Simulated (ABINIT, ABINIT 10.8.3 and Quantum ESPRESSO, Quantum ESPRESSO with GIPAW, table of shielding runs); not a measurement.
**NMR shieldings of LiH in space group Fm-3m by two methods**

Wanted: shieldings of LiH in space group Fm-3m from two unrelated programs, to see how far they agree.

Main program and level: ABINIT 10.8.3 and Quantum ESPRESSO with GIPAW; DFT, plane-wave PAW; levels as the steps name them.

Most raw output is cut from this account.

The database entry behind the starting cell differs from later determinations by our own check (the deuteride, about 0.2 % short), so it need not match the best structure at ambient conditions.

**1. Set-up**

The structure is cubic, space group Fm-3m (No. 225). The conventional cell has a = 4.074 Å, b = 4.074 Å, c = 4.074 Å, α = 90.00°, β = 90.00°, γ = 90.00°. Nearest to Li lie 6 H at 2.04 Å. H has 6 Li at 2.04 Å nearest. Farther neighbours are not listed.

**2. GIPAW: ground state**

The first road is linear response to a uniform field, which keeps the symmetry and yields every site at once.

A patched development version of Quantum ESPRESSO; PAW files made with ld1.x from the pslibrary 1.0.0 recipes.

Input file scf.in:

```
&control
  calculation = 'scf'
  prefix = 'x'
  outdir = './tmp/'
  pseudo_dir = './'
/
&system
  ibrav = 0
  nat = 2
  ntyp = 2
  ecutwfc = 55
  ecutrho = 330
  nbnd = 4
/
&electrons
  conv_thr = 1.0d-10
  mixing_beta = 0.7
  electron_maxstep = 100
/
ATOMIC_SPECIES
  Li 6.940 Li.pbe-sl-kjpaw_psl.1.0.0-gipaw.UPF
  H 1.008 H.pbe-kjpaw_psl.1.0.0-gipaw.UPF
CELL_PARAMETERS angstrom
  0.00000000 2.03675000 2.03675000
  2.03675000 0.00000000 2.03675000
  2.03675000 2.03675000 0.00000000
ATOMIC_POSITIONS crystal
  Li 0.00000000 0.00000000 0.00000000
  H 0.50000000 0.50000000 0.50000000
K_POINTS automatic
  11 11 11 0 0 0
```

The run is started by

```sh
> mpirun -np 4 pw.x -nk 4 -in scf.in > scf.out
```

Elapsed: 1.7 s, on 4 MPI ranks of Arm Neoverse V1, shared host; peak memory 0.21 GiB; 6.3 s of CPU time.

**3. GIPAW: response**

Input file nmr.in:

```
&inputgipaw
  job = 'nmr'
  prefix = 'x'
  tmp_dir = './tmp/'
  restart_mode = 'from_scratch'
  verbosity = 'low'
  q_gipaw = 0.01
  spline_ps = .true.
  conv_threshold = 1.0d-14
  use_nmr_macroscopic_shape = .false.
  pawproj(1) = .true.
  pawproj(2) = .true.
/
```

The run is started by

```sh
> mpirun -np 4 gipaw.x -in nmr.in > nmr.out
```

Elapsed: 18 s, on 4 MPI ranks; peak memory 0.18 GiB; 71 s of CPU time.

**4. Converse method: dipole on Li1; PBE, zora 0, 32 Ha, 5×5×5 (4 shifts)**

A nuclear dipole of one atomic unit is put on one atom. The ground state with the dipole is followed by the k-derivatives of the wave functions, and the induced orbital moment, with its sign turned, is the shielding tensor applied to the dipole's direction; the site's symmetry gives the rest. The dipole breaks time reversal, so the whole zone is sampled. JTH 2.0 datasets hold the cores' Lamb term.

Input file run.abi:

```
ndtset 2
acell 3*1.0 Angstrom
rprim
  0.00000000 2.03675000 2.03675000
  2.03675000 0.00000000 2.03675000
  2.03675000 2.03675000 0.00000000
natom 2
ntypat 2
znucl 3 1
typat 1 2
xred
  0.00000000 0.00000000 0.00000000
  0.50000000 0.50000000 0.50000000
pseudos "Li_PBE_JTH.xml, H_PBE_JTH.xml"
ecut 32
pawecutdg 64
pawovlp -1
kptopt 3
ngkpt 5 5 5
nshiftk 4
shiftk 0.5 0.5 0.5  0.5 0 0  0 0.5 0  0 0 0.5
nband 2
occopt 1
nsym 1
symmorphi 0
istwfk *1
chkprim 0
chksymbreak 0
chksymtnons 0
optforces 0
optstress 0
pawcpxocc 2
usexcnhat 0
paral_atom 0
paral_kgb 0
prtden 0
prteig 0
prtebands 0
prtgsr 0
natnd 1
iatnd 1
atndlist 1 0 0
tolvrs1 1d-14
nstep1 50
rfddk2 1
rfdir2 1 1 1
iscf2 -3
getwfk2 -1
orbmag2 2
tolwfr2 1d-18
nstep2 30
prtwf2 0
```

The run is started by

```sh
> abinit run.abi > log
```

Along the dipole the shielding is 84.3 ppm. The Chern vector, which should vanish, has length 1.0e-07.

**5. Converse method: dipole on Li1; PBE, zora 0, 32 Ha, 4×4×4 (4 shifts)**

Against the first converse run the mesh is changed, to see how fast the orbital moment converges.

Edit run.abi of step 4 so:

```diff
@@ -18,3 +18,3 @@
 kptopt 3
-ngkpt 5 5 5
+ngkpt 4 4 4
 nshiftk 4
```

The run is started by

```sh
> abinit run.abi > log
```

Along the dipole the shielding is 83.3 ppm. The Chern vector, which should vanish, has length 2.1e-07.

**6. Converse method: dipole on Li1; PBE, zora 0, 32 Ha, 3×3×3 (4 shifts)**

Edit run.abi of step 5 so:

```diff
@@ -18,3 +18,3 @@
 kptopt 3
-ngkpt 4 4 4
+ngkpt 3 3 3
 nshiftk 4
```

The run is started by

```sh
> abinit run.abi > log
```

Along the dipole the shielding is 80.8 ppm. The Chern vector, which should vanish, has length 4.4e-07. In mesh series on salts like this, lengths over 2.5e-7 went with errors from several ppm on light ions to many hundreds on heavy ones, so the run counts as not converged.

**7. All levels side by side**

The runs with the dipole on the other atom differ from those above in iatnd alone.

```csv
level,dipole on,shielding along it (ppm),Chern vector
"PBE, zora 0, 32 Ha, 5×5×5 (4 shifts)",Li1,84.3,1.0e-07
"PBE, zora 0, 32 Ha, 5×5×5 (4 shifts)",H2,23.0,3.2e-08
"PBE, zora 0, 32 Ha, 4×4×4 (4 shifts)",Li1,83.3,2.1e-07
"PBE, zora 0, 32 Ha, 4×4×4 (4 shifts)",H2,23.3,7.0e-08
"PBE, zora 0, 32 Ha, 3×3×3 (4 shifts)",Li1,80.8,4.4e-07
"PBE, zora 0, 32 Ha, 3×3×3 (4 shifts)",H2,24.0,1.5e-07
```

Isotropic shieldings in ppm, all without the macroscopic shape term. Core time is summed over the runs of a row, on shared hosts.

```csv
method,functional,relativity,cutoff,mesh,core time,σ Li1,σ H2
GIPAW,PBE,scalar,55 Ry,11×11×11,79 s,85.0,22.8
converse,PBE,zora 0,32 Ha,"5×5×5, 4 shifts",–,84.3,23.0
converse,PBE,zora 0,32 Ha,"4×4×4, 4 shifts",–,83.3,23.3
converse (too coarse for a site),PBE,zora 0,32 Ha,"3×3×3, 4 shifts",–,80.8,24.0
```

**8. Summary of results**

```
σ_iso of 7Li (Li1), GIPAW            : 85.0 ppm
σ_iso of 7Li (Li1), converse, zora 0 : 84.3 ppm
σ_iso of 1H (H2), GIPAW              : 22.8 ppm
σ_iso of 1H (H2), converse, zora 0   : 23.0 ppm
```

In words: Without spin-orbit coupling the converse values lie -0.7 ppm (Li1) and +0.2 ppm (H2) from GIPAW's. From mesh 4×4×4, 4 shifts to 5×5×5, 4 shifts the converse values move by +1.0 ppm (Li1) and -0.3 ppm (H2). GIPAW's log warns of levels that differ between two diagonalisations, on empty bands alone, which the response doesn't use. This build of gipaw.x prints that it isn't audited and that its numbers are no references by themselves. GIPAW's mesh and the cutoffs were not varied. Atoms are fixed at the given structure, with no thermal motion. The shape term of a sphere, left out, would add about 4 ppm to every shielding, by GIPAW's valence susceptibility.

[Logs are printed without paths, hosts, clocks, repeated set-up lines and the standing remarks that a program may print on its own settings, such as how far it seeks lower states.]

[Hosts, paths, dates, database ids (printed as entryN), source tags and the programs' standing remarks are cut or masked in the printed files.]

[This study's Quantum ESPRESSO runs used a patched development version (8.0dev).]
